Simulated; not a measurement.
# Calculated records

```
! title: Quasi-harmonic thermodynamics of GaAs (F-43m)
! method: DFT r2SCAN, scalar-relativistic, plane waves, PAW
! program: unnamed code
! settings of one run: cutoff 580 eV, 8×8×8 k-mesh, fixed occupations, search for lower states off, highest temperature 800 K, menu sort level, 4×4×4 q-mesh, PAW set soft 2
! cost: 4 runs, 39 min in all on 8 threads of Arm Neoverse V2, shared host (the runs of this entry)
! notes: The program’s warnings: phonon interpolation lacks quadrupole term and thermal expansion settings.
! settings of these figures: r2SCAN, 580 eV, k 8×8×8, q 4×4×4
! volume expansion coefficient at 298 K: 19.85 1e-6/K
! C_P at 298 K: 23.31 J/mol-atom/K
! entropy at 298 K: 32.31 J/mol-atom/K
! isothermal bulk modulus at 298 K: 69.65 GPa
! Grüneisen parameter at 298 K: 0.8222
! volume at 298 K: 22.91 Å³/atom
! principal linear expansion coefficients at 298 K: 6.617, 6.617, 6.617 1e-6/K
CELL_PARAMETERS angstrom
0.00000 2.83320 2.83320
2.83320 0.00000 2.83320
2.83320 2.83320 0.00000
ATOMIC_POSITIONS crystal
Ga 0.00000 0.00000 0.00000
As 0.25000 0.25000 0.25000
```

[Logs are printed without paths, hosts, clocks, repeated set-up lines and the standing remarks that a program may print on its own settings, such as how far it seeks lower states.]

[Hosts, paths, dates, database ids (printed as entryN), source tags and the programs' standing remarks are cut or masked in the printed files.]

[A step with changed settings may run another functional than the one named; its input shows which.]
